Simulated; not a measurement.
## Band gap of BaNaYWO6 (F-43m) from density functionals to GW

Which level of theory is worth its cost for the gap of BaNaYWO6 (F-43m)?

Method: density functionals, hybrids and G0W0, plane waves, PAW.

**1. Set-up**

The structure is cubic, space group F-43m (No. 216). Conventional cell: a = 8.414 Å, b = 8.414 Å, c = 8.414 Å, α = 90.00°, β = 90.00°, γ = 90.00°. Na has 12 O at 2.98 Å nearest. Nearest to Ba lie 12 O at 2.98 Å. Nearest to Y lie 6 O at 2.25 Å. Nearest to W lie 6 O at 1.96 Å. Nearest to O lie 1 W at 1.96 Å and 1 Y at 2.25 Å and 2 Ba at 2.98 Å and 2 Na at 2.98 Å. Farther neighbours and most contacts between anions are not listed.

The cell and positions are those that the Materials Project relaxed with its own functionals (PBE, PBE+U or r2SCAN), kept fixed. At the settings of the band run the largest force is still 0.44 eV/Å. Spin-orbit coupling is left out unless a step names it.

**2. LDA on the 6×6×6 mesh**

This step: DFT, LDA, plane waves, PAW; PAW set soft_1.

Contents of input.yaml:

```yaml
crystal:
  lattice:
    - [0.0, 4.20678254, 4.20678254]
    - [4.20678254, 0.0, 4.20678254]
    - [4.20678254, 4.20678254, 0.0]
  atoms:
    - { symbol: Na, position: [0.25, 0.25, 0.25] }
    - { symbol: Ba, position: [0.75, 0.75, 0.75] }
    - { symbol: "Y", position: [0.5, 0.5, 0.5] }
    - { symbol: W, position: [0.0, 0.0, 0.0] }
    - { symbol: O, position: [0.7675462, 0.2324538, 0.2324538] }
    - { symbol: O, position: [0.2324538, 0.7675462, 0.7675462] }
    - { symbol: O, position: [0.7675462, 0.7675462, 0.2324538] }
    - { symbol: O, position: [0.2324538, 0.2324538, 0.7675462] }
    - { symbol: O, position: [0.2324538, 0.7675462, 0.2324538] }
    - { symbol: O, position: [0.7675462, 0.2324538, 0.7675462] }
kpoints:
  mp_grid: { grid: [6, 6, 6] }
  band_path:
    path:
      - [0.0, 0.0, 0.0]
      - [-0.5, -0.5, 0.0]
      - [-0.375, -0.375, 0.25]
      - [-0.375, 0.0, 0.375]
      - [0.0, 0.0, 0.5]
      - [-0.5, -0.25, 0.25]
    npoints: 1
hamiltonian:
  xc: lda
  pseudopotentials: { kind: paw, paw: { folder: soft_1 }, xc_functional: pbe }
scf:
  occupations: { method: fixed }
  n_extra_bands: 7
output:
  eigenvalues: true
  forces: true
  stress: true
```

Started as:

```console
$ dft run input.yaml --threads 2 --pin off --max-ram 92160MiB --backend cuda --events-out ev --progress --plain --runs-dir out --devices 1 --max-vram 13GiB
```

Numbers of over 12 decimals in the logs are rounded to 6 here.

The program printed:

```text
scf.n_extra_bands = 7 over 40 filled bands (N_el = 80.0): the run solves 47 bands
GPUs: using 1 of 1 available (devices: 1).
Engine: dft, x86_64-unknown-linux-gnu
Pseudopotentials: kind: paw
Pseudopotential: Na, paw, valence charge 9, recommended cutoff 420 eV (normal), soft_1/Na.paw
Pseudopotential: Ba, paw, valence charge 10, recommended cutoff 420 eV (normal), soft_1/Ba.paw
Pseudopotential: Y, paw, valence charge 11, recommended cutoff 420 eV (normal), soft_1/Y.paw
Pseudopotential: W, paw, valence charge 14, recommended cutoff 420 eV (normal), soft_1/W.paw
Pseudopotential: O, paw, valence charge 6, recommended cutoff 420 eV (normal), soft_1/O.paw
Functional definition: SPW92
  exchange = slater_x
  correlation = pw_c
device memory: the entry about to start is reckoned to put 2.5 GiB on a device that reports 55.1 GiB free (of which the cap on the GPU budget leaves the run 13.0 GiB)
GPU FFT provider: cuFFT
GPU libraries: cuBLAS 13.8.2, cuFFT 12.4.0, cuSOLVER 12.3.4
Crystal: 10 atoms, lattice volume = 148.895 Å³
Basis set: ecut = 420 eV, 2891 PW (Γ)
Bands: 47, of which v1, the nominal top of the filled ones, is band 40 counted from 1 (39 counted from 0)
Symmetry: 24 space group operations
Space group: F-43m (ITA 216), of the structure as read, at distance tolerance 5.3e-5 Å
k-points: 16 of 216 (time reversal used)
Non-local potential: Na, projectors of the file, l = 0: 3, l = 1: 2, l = 2: 1
Non-local potential: Ba, projectors of the file, l = 0: 3, l = 1: 2, l = 2: 2, l = 3: 2
Non-local potential: Y, projectors of the file, l = 0: 3, l = 1: 2, l = 2: 2, l = 3: 1
Non-local potential: W, projectors of the file, l = 0: 3, l = 1: 2, l = 2: 2, l = 3: 1
Non-local potential: O, projectors of the file, l = 0: 2, l = 1: 2, l = 2: 1
PAW form: soft (Blöchl's): semilocal exchange-correlation on the pseudo side does not see the compensation charge
PAW frozen core: Na, regenerated for the run's functional, and the local potential with it (the file was generated under x = pbe(κ = 0.804, μ = 0.219515), c = pbe(β = 0.066725))
PAW frozen core: Ba, regenerated for the run's functional, and the local potential with it (the file was generated under x = pbe(κ = 0.804, μ = 0.219515), c = pbe(β = 0.066725))
PAW frozen core: Y, regenerated for the run's functional, and the local potential with it (the file was generated under x = pbe(κ = 0.804, μ = 0.219515), c = pbe(β = 0.066725))
PAW frozen core: W, regenerated for the run's functional, and the local potential with it (the file was generated under x = pbe(κ = 0.804, μ = 0.219515), c = pbe(β = 0.066725))
PAW frozen core: O, regenerated for the run's functional, and the local potential with it (the file was generated under x = pbe(κ = 0.804, μ = 0.219515), c = pbe(β = 0.066725))
PAW one-centre angular grid: Na, 110 points (default); XC on 64 Gauss nodes
PAW one-centre angular grid: Ba, 194 points (default); XC on 64 Gauss nodes
PAW one-centre angular grid: Y, 590 points (default); XC on 64 Gauss nodes
PAW one-centre angular grid: W, 590 points (default); XC on 64 Gauss nodes
PAW one-centre angular grid: O, 110 points (default); XC on 64 Gauss nodes
Initial density: superposition of atomic densities (chi_scale 0.1, normalization cell, long waves kept (reshape's long-wave potential 0.01 eV rms))
Initial wavefunctions: pseudopotential atomic-orbital guess
GPU buffer pool allocated for 64000 grid points (all kernels)
GPU transforms: local potential and band sums: pruned to the plane-wave sphere, on 40×40×40
Functional: x = slater, c = lda
SCF iter   1: F=—  HF=-24473.396088 eV  |F-HF|=—  |Δ(HF+E_count)|=         —  Δρ=8.16e-2  dr2=2.63e1  ethr=3.10e-3  ⟨swp⟩=5.4  Hψ=2511  notcnv=0  defer=62
preconditioner: auto → Resta (q_TF=auto, 2.460 Å⁻¹)  ε∞=4.4  [insulator: Δε(μ)=2.752 eV  Ē_g=12.769 eV  n_scr=26 (ndim 8)  ℏωp=23.6 eV  f_vac=0.000  ε∞_Penn≈4.4]
SCF iter   2: F=—  HF=-24466.975172 eV  |F-HF|=—  |Δ(HF+E_count)|=    6.42e0  Δρ=2.94e-2  dr2=1.85e0  ethr=3.10e-3  ⟨swp⟩=3.6  Hψ=1922  notcnv=0  defer=65
SCF iter   3: F=—  HF=-24466.541241 eV  |F-HF|=—  |Δ(HF+E_count)|=   4.34e-1  Δρ=1.09e-2  dr2=2.25e-1  ethr=2.31e-3  ⟨swp⟩=3.0  Hψ=1114  notcnv=0  defer=67
SCF iter   4: F=—  HF=-24466.491226 eV  |F-HF|=—  |Δ(HF+E_count)|=   5.00e-2  Δρ=7.07e-3  dr2=5.58e-2  ethr=2.81e-4  ⟨swp⟩=2.2  Hψ=1320  notcnv=0  defer=69
SCF iter   5: F=—  HF=-24466.479772 eV  |F-HF|=—  |Δ(HF+E_count)|=   1.15e-2  Δρ=2.21e-3  dr2=9.96e-3  ethr=6.97e-5  ⟨swp⟩=2.0  Hψ=1187  notcnv=0  defer=70
SCF iter   6: F=—  HF=-24466.478846 eV  |F-HF|=—  |Δ(HF+E_count)|=   9.26e-4  Δρ=1.33e-3  dr2=4.39e-3  ethr=1.24e-5  ⟨swp⟩=3.0  Hψ=1396  notcnv=0  defer=73
SCF iter   7: F=—  HF=-24466.478050 eV  |F-HF|=—  |Δ(HF+E_count)|=   7.96e-4  Δρ=6.51e-4  dr2=1.06e-3  ethr=5.49e-6  ⟨swp⟩=2.0  Hψ=1051  notcnv=0  defer=73
SCF iter   8: F=—  HF=-24466.477810 eV  |F-HF|=—  |Δ(HF+E_count)|=   2.40e-4  Δρ=1.82e-4  dr2=8.17e-5  ethr=1.32e-6  ⟨swp⟩=2.1  Hψ=808  notcnv=0  defer=67
SCF iter   9: F=—  HF=-24466.477767 eV  |F-HF|=—  |Δ(HF+E_count)|=   4.30e-5  Δρ=2.66e-5  dr2=1.79e-6  ethr=1.02e-7  ⟨swp⟩=3.0  Hψ=1427  notcnv=0  defer=60
SCF iter  10: F=-24466.477766 eV  HF=-24466.477766 eV  |F-HF|=1.03e-8  |Δ(HF+E_count)|=   6.92e-7  Δρ=4.17e-6  dr2=3.52e-8  ethr=1.25e-10  ⟨swp⟩=13.2  Hψ=4421  notcnv=0
SCF 1 converged in 10 iterations: F = -24466.477766 eV  dr2 = 3.52e-8
[...]
device memory: the entry about to start is reckoned to put 1.7 GiB on a device that reports 56.4 GiB free (of which the cap on the GPU budget leaves the run 13.0 GiB)
NSCF: frozen V_eff on 6 k-points
SCF converged after 10 iterations
Free energy (F): -24466.477766 eV
Harris-Foulkes:  -24466.477766 eV  (|F-HF|=1.03e-8)
Internal energy: -24466.477766 eV  (E = F + TS)
E sigma→0 (E₀):  -24466.477766 eV
Fermi energy:    7.213788 eV
--- Per-component energies (eV) ---
  E_band       = -618.637610
  E_kinetic    = 2002.252944
  E_local      = -5552.797820  (includes V_loc(G=0)·N_el)
  E_nonlocal   = 709.248333
  E_hartree    = 1994.416375
  E_xc         = -1096.150257
  E_vxc        = -1152.835466  (∫ρ·V_xc dr)
  E_paw        = -17247.787879  (= ΣΔE_a)
  E_vpaw       = -613.342213  (= ΣTr[D̂ρ^β])
  E_aug_tail   = 0.004933  (compensation charges beyond the density's cutoff)
  E_ewald      = -5277.282168
  E_core_change = 1.617773  (= ΣΔE_core)
  E_smearing   = -0.000000  (= −TS)
  E_closure    = 0.000000  (closes the sum)
  Σ components = -24466.477766   (vs F -24466.477766, Δ=0.00e0)
--- Forces (eV/Å), atoms counted from 1 ---
  atom   1  Na    -0.00000000     0.00000000     0.00000000
  atom   2  Ba     0.00000000    -0.00000000    -0.00000000
  atom   3  Y     -0.00000000     0.00000000    -0.00000000
  atom   4  W     -0.00000000     0.00000000     0.00000000
  atom   5  O     -0.71988077    -0.00000000     0.00000000
  atom   6  O      0.71988077     0.00000000    -0.00000000
  atom   7  O     -0.00000000     0.00000000     0.71988077
  atom   8  O      0.00000000    -0.00000000    -0.71988077
  atom   9  O      0.00000000    -0.71988077    -0.00000000
  atom  10  O     -0.00000000     0.71988077     0.00000000
  max |Σ_I F_I| component: 2.22e-16 eV/Å
--- Stress (GPa, compression-positive) ---
      -11.488971      -0.000000      -0.000000
        0.000000     -11.488971       0.000000
       -0.000000       0.000000     -11.488971
  P = ⅓ Tr σ = -11.4890 GPa (-114.890 kbar)
--- Band table (eV; the first three rows and the last of 16) ---
  k-point 0: bands = [... 36 lower, 6.6585, 7.2138, 7.2138, 7.2138, 9.6158, 9.6158, 9.6158, 11.4557, ... 3 higher]
  k-point 1: bands = [... 36 lower, 6.5030, 7.1030, 7.1030, 7.1556, 9.7899, 9.8612, 9.8612, 11.8160, ... 3 higher]
  k-point 2: bands = [... 36 lower, 6.3412, 6.8792, 6.8792, 7.0162, 10.1480, 10.3134, 10.3134, 12.6283, ... 3 higher]
  k-point 15: bands = [... 36 lower, 6.1589, 6.2944, 6.4797, 7.0363, 9.9629, 10.6919, 10.9734, 13.4442, ... 3 higher]
```

Run time: 12 s. Hardware: 1 × NVIDIA H100 80GB HBM3 (shared by 6 runs) with 2 threads of AMD EPYC 7R13 (Zen 3), shared host; peak memory 0.97 GiB; 6 s of CPU time.

In the SCF lines HF is the Harris–Foulkes energy and dr2 the Hartree energy of the density residual, in eV; the loop may stop once dr2 is under the threshold and the program's other checks hold. Hψ counts applications of the Hamiltonian.

This step gave:

```yaml
pressure: -11.49 GPa
gap: 2.300 eV
valence_top_at: Γ
conduction_bottom_at: X
least_direct_gap: 2.324 eV
```

The gap is indirect, with the least direct gap 0.02 eV higher. The pressure of -11 GPa says that this functional would shrink the cell; it is kept.

**3. PBEsol on the 6×6×6 mesh**

This step: DFT, PBEsol, plane waves, PAW; PAW set soft_1.

input.yaml, as its differences from that of step 2:

```diff
@@ -28,3 +28,3 @@
 hamiltonian:
-  xc: lda
+  xc: pbesol
   pseudopotentials: { kind: paw, paw: { folder: soft_1 }, xc_functional: pbe }
```

The program printed:

```text
[...]
GPUs: using 1 of 1 available (devices: 1).
[...]
GPU FFT provider: cuFFT
GPU libraries: cuBLAS 13.8.2, cuFFT 12.4.0, cuSOLVER 12.3.4
Crystal: 10 atoms, lattice volume = 148.895 Å³
Basis set: ecut = 420 eV, 2891 PW (Γ), exchange–correlation on 80×80×80 points (8 copies of the dense FFT grid, shifted against one another)
Bands: 47, of which v1, the nominal top of the filled ones, is band 40 counted from 1 (39 counted from 0)
Symmetry: 24 space group operations
[...]
k-points: 16 of 216 (time reversal used)
[...]
GPU buffer pool allocated for 64000 grid points (all kernels)
[...]
SCF iter   1: F=—  HF=-24775.230224 eV  |F-HF|=—  |Δ(HF+E_count)|=         —  Δρ=8.22e-2  dr2=2.63e1  ethr=3.10e-3  ⟨swp⟩=5.2  Hψ=2509  notcnv=0  defer=62
[...]
atom   5  O     -0.58819843    -0.00000000    -0.00000000
  atom   6  O      0.58819843     0.00000000    -0.00000000
  atom   7  O     -0.00000000     0.00000000     0.58819843
  atom   8  O      0.00000000    -0.00000000    -0.58819843
  atom   9  O      0.00000000    -0.58819843    -0.00000000
  atom  10  O     -0.00000000     0.58819843     0.00000000
  max |Σ_I F_I| component: 1.10e-16 eV/Å
--- Stress (GPa, compression-positive) ---
       -7.766818      -0.000000       0.000000
        0.000000      -7.766818       0.000000
       -0.000000       0.000000      -7.766818
  P = ⅓ Tr σ = -7.7668 GPa (-77.668 kbar)
--- Band table (eV; the first three rows and the last of 16) ---
  k-point 0: bands = [... 36 lower, 6.9139, 7.4638, 7.4638, 7.4638, 9.9140, 9.9140, 9.9140, 11.8447, ... 3 higher]
  k-point 1: bands = [... 36 lower, 6.7574, 7.3535, 7.3535, 7.4056, 10.0890, 10.1580, 10.1580, 12.2059, ... 3 higher]
  k-point 2: bands = [... 36 lower, 6.5947, 7.1309, 7.1309, 7.2663, 10.4513, 10.6093, 10.6093, 13.0037, ... 3 higher]
  k-point 15: bands = [... 36 lower, 6.4142, 6.5520, 6.7361, 7.2874, 10.2647, 10.9873, 11.2656, 13.7177, ... 3 higher]
[key lines of the parts left out:]
SCF converged after 10 iterations
Free energy (F): -24768.509239 eV
Fermi energy:    7.463807 eV
```

It took 11 s on 1 × NVIDIA H100 80GB HBM3 (shared by 6 runs) with 2 threads; peak memory 0.97 GiB; 10 s of CPU time.

Numbers from this step:

```yaml
pressure: -7.767 GPa
gap: 2.355 eV
valence_top_at: Γ
conduction_bottom_at: X
least_direct_gap: 2.379 eV
```

The gap stands +0.06 eV against LDA.

**4. PBE on the 6×6×6 mesh**

This step: DFT, PBE, plane waves, PAW; PAW set soft_1.

input.yaml, as its differences from that of step 3:

```diff
@@ -20,14 +20,10 @@
     path:
-      - [0.0, 0.0, 0.0]
-      - [-0.5, -0.5, 0.0]
-      - [-0.375, -0.375, 0.25]
-      - [-0.375, 0.0, 0.375]
-      - [0.0, 0.0, 0.5]
-      - [-0.5, -0.25, 0.25]
-    npoints: 1
+      - [[0.0, 0.0, 0.0], [-0.5, -0.5, 0.0], [-0.375, -0.375, 0.25]]
+      - [[-0.375, 0.0, 0.375], [0.0, 0.0, 0.0], [0.0, 0.0, 0.5], [-0.5, -0.25, 0.25], [-0.5, -0.5, 0.0]]
+    npoints: 10
 hamiltonian:
-  xc: pbesol
-  pseudopotentials: { kind: paw, paw: { folder: soft_1 }, xc_functional: pbe }
+  xc: pbe
+  pseudopotentials: { kind: paw, paw: { folder: soft_1 } }
 scf:
-  occupations: { method: fixed }
+  occupations: { method: fermi_dirac, width: 0.02 }
   n_extra_bands: 7
@@ -37 +33,5 @@
   stress: true
+  write_density: true
+  write_potential: true
+  elf: true
+  volumetric_format: npy
```

The program printed:

```text
[...]
GPUs: using 1 of 1 available (devices: 1).
[...]
GPU FFT provider: cuFFT
GPU libraries: cuBLAS 13.8.2, cuFFT 12.4.0, cuSOLVER 12.3.4
Crystal: 10 atoms, lattice volume = 148.895 Å³
Basis set: ecut = 420 eV, 2891 PW (Γ), exchange–correlation on 80×80×80 points (8 copies of the dense FFT grid, shifted against one another)
[...]
k-point 0: bands = [... 36 lower, 7.0576, 7.6034, 7.6034, 7.6034, 10.1240, 10.1240, 10.1240, 12.0754, ... 3 higher]
  k-point 1: bands = [... 36 lower, 6.9039, 7.4955, 7.4955, 7.5462, 10.2945, 10.3605, 10.3605, 12.4305, ... 3 higher]
  k-point 2: bands = [... 36 lower, 6.7486, 7.2769, 7.2769, 7.4090, 10.6471, 10.7997, 10.7997, 13.2190, ... 3 higher]
  k-point 15: bands = [... 36 lower, 6.5695, 6.7034, 6.8910, 7.4305, 10.4630, 11.1638, 11.4319, 13.9171, ... 3 higher]
[key lines of the parts left out:]
SCF converged after 10 iterations
Free energy (F): -25087.508979 eV
Fermi energy:    8.823899 eV
P = ⅓ Tr σ = -3.4180 GPa (-34.180 kbar)
```

It took 11 s on 1 × NVIDIA H100 80GB HBM3 (shared by 6 runs) with 2 threads; peak memory 1 GiB.

Numbers from this step:

* pressure: -3.418 GPa
* gap: 2.428 eV
* valence top at: Γ
* conduction bottom at: X
* least direct gap: 2.451 eV

The gap stands +0.13 eV against LDA.

**5. PBE+SOC on the 6×6×6 mesh**

Spin-orbit coupling can split or shift the edges; a non-collinear run measures by how much.

This step: DFT, PBE with spin-orbit coupling, plane waves, PAW; PAW set soft_1.

input.yaml, as its differences from that of step 4:

```diff
@@ -20,11 +20,18 @@
     path:
-      - [[0.0, 0.0, 0.0], [-0.5, -0.5, 0.0], [-0.375, -0.375, 0.25]]
-      - [[-0.375, 0.0, 0.375], [0.0, 0.0, 0.0], [0.0, 0.0, 0.5], [-0.5, -0.25, 0.25], [-0.5, -0.5, 0.0]]
-    npoints: 10
+      - [0.0, 0.0, 0.0]
+      - [-0.5, -0.5, 0.0]
+      - [-0.375, -0.375, 0.25]
+      - [-0.375, 0.0, 0.375]
+      - [0.0, 0.0, 0.5]
+      - [-0.5, -0.25, 0.25]
+    npoints: 1
 hamiltonian:
   xc: pbe
-  pseudopotentials: { kind: paw, paw: { folder: soft_1 } }
+  pseudopotentials: { kind: paw_fr, paw: { folder: soft_1 } }
 scf:
-  occupations: { method: fermi_dirac, width: 0.02 }
-  n_extra_bands: 7
+  occupations: { method: fixed }
+  n_extra_bands: 14
+magnetization:
+  noncollinear: true
+  spin_orbit: true
 output:
@@ -33,5 +40 @@
   stress: true
-  write_density: true
-  write_potential: true
-  elf: true
-  volumetric_format: npy
```

The program printed:

```text
[...]
GPUs: using 1 of 1 available (devices: 1).
[...]
non-collinear run that drives no moment, with spin-orbit: no starting moment large enough to seed its density (crystal.atoms[].spin), no starting occupations that ask for one, no magnetisation constraint and no magnetic field, so the semilocal B_xc is pinned to zero
[...]
k-point 1: bands = [... 76 lower, 7.5006, 7.5009, 7.5453, 7.5453, 10.1996, 10.1996, 10.2518, 10.2555, ... 10 higher]
  k-point 2: bands = [... 76 lower, 7.2862, 7.2873, 7.4075, 7.4075, 10.5557, 10.5557, 10.6841, 10.6881, ... 10 higher]
  k-point 15: bands = [... 76 lower, 6.8890, 6.8927, 7.4280, 7.4298, 10.4180, 10.4479, 11.1021, 11.1126, ... 10 higher]
[key lines of the parts left out:]
SCF converged after 10 iterations
Magnetization: |M| = 0.0000 μB,  M = (+0.0000, +0.0000, +0.0000) μB
Free energy (F): -25117.650231 eV
Fermi energy:    7.607237 eV
P = ⅓ Tr σ = -3.4847 GPa (-34.847 kbar)
```

Run time: 11 s. Hardware: 1 × NVIDIA H100 80GB HBM3 (shared by 6 runs) with 2 threads; peak memory 1.1 GiB.

Numbers from this step:

| Item | Value |
| --- | --- |
| pressure | -3.485 GPa |
| gap | 2.408 eV |
| valence top at | Γ |
| conduction bottom at | X |
| least direct gap | 2.411 eV |

The gap stands −0.02 eV against PBE.

**6. r2SCAN on the 6×6×6 mesh**

r2SCAN sits between gradient functionals and hybrids in what it does to gaps, at little more than semilocal cost.

This step: DFT, r2SCAN, plane waves, PAW; PAW set soft_1.

input.yaml, as its differences from that of step 5:

```diff
@@ -28,10 +28,7 @@
 hamiltonian:
-  xc: pbe
-  pseudopotentials: { kind: paw_fr, paw: { folder: soft_1 } }
+  xc: r2scan
+  pseudopotentials: { kind: paw, paw: { folder: soft_1 } }
 scf:
   occupations: { method: fixed }
-  n_extra_bands: 14
-magnetization:
-  noncollinear: true
-  spin_orbit: true
+  n_extra_bands: 7
 output:
```

The program printed:

```text
[...]
GPUs: using 1 of 1 available (devices: 1).
[...]
GPU FFT provider: cuFFT
GPU libraries: cuBLAS 13.8.2, cuFFT 12.4.0, cuSOLVER 12.3.4
Crystal: 10 atoms, lattice volume = 148.895 Å³
Basis set: ecut = 500 eV, 3767 PW (Γ), exchange–correlation on 180×180×180 points (64 copies of the dense FFT grid, shifted against one another)
[...]
k-point 0: bands = [... 36 lower, 6.6755, 7.2432, 7.2432, 7.2432, 10.1196, 10.1196, 10.1196, 12.4026, ... 3 higher]
  k-point 1: bands = [... 36 lower, 6.5234, 7.1346, 7.1346, 7.1840, 10.2851, 10.3447, 10.3447, 12.7550, ... 3 higher]
  k-point 2: bands = [... 36 lower, 6.3679, 6.9127, 6.9127, 7.0419, 10.6261, 10.7656, 10.7656, 13.5333, ... 3 higher]
  k-point 15: bands = [... 36 lower, 6.1890, 6.3232, 6.5277, 7.0678, 10.4401, 11.1166, 11.3761, 14.1553, ... 3 higher]
[key lines of the parts left out:]
SCF converged after 10 iterations
Free energy (F): -25136.348036 eV
Fermi energy:    7.243248 eV
P = ⅓ Tr σ = -6.8022 GPa (-68.022 kbar)
```

The job ended after 6.5 s (1 × NVIDIA H100 80GB HBM3 (shared by 6 runs) with 2 threads; peak memory 1.2 GiB; 8.8 s of CPU time).

Numbers from this step:

```
pressure             : -6.802 GPa
gap                  : 2.784 eV
valence top at       : Γ
conduction bottom at : X
least direct gap     : 2.807 eV
```

The gap stands +0.48 eV against LDA.

(Continued in part 2 of 2.)

[Paths, hosts, dates, memory and timing lines, banners, echoed tables and standing remarks are left out of the program output.]

[Logs are printed without paths, hosts, clocks, repeated set-up lines and the standing remarks that a program may print on its own settings, such as how far it seeks lower states.]

[Runs of the session that timed out or met a known fault of the program may be left out.]

[Cells called generated may have been cut or substituted from an entry of the Crystallography Open Database or the Materials Project.]

[Hosts, paths, dates, database ids (printed as entryN), source tags and the programs' standing remarks are cut or masked in the printed files.]
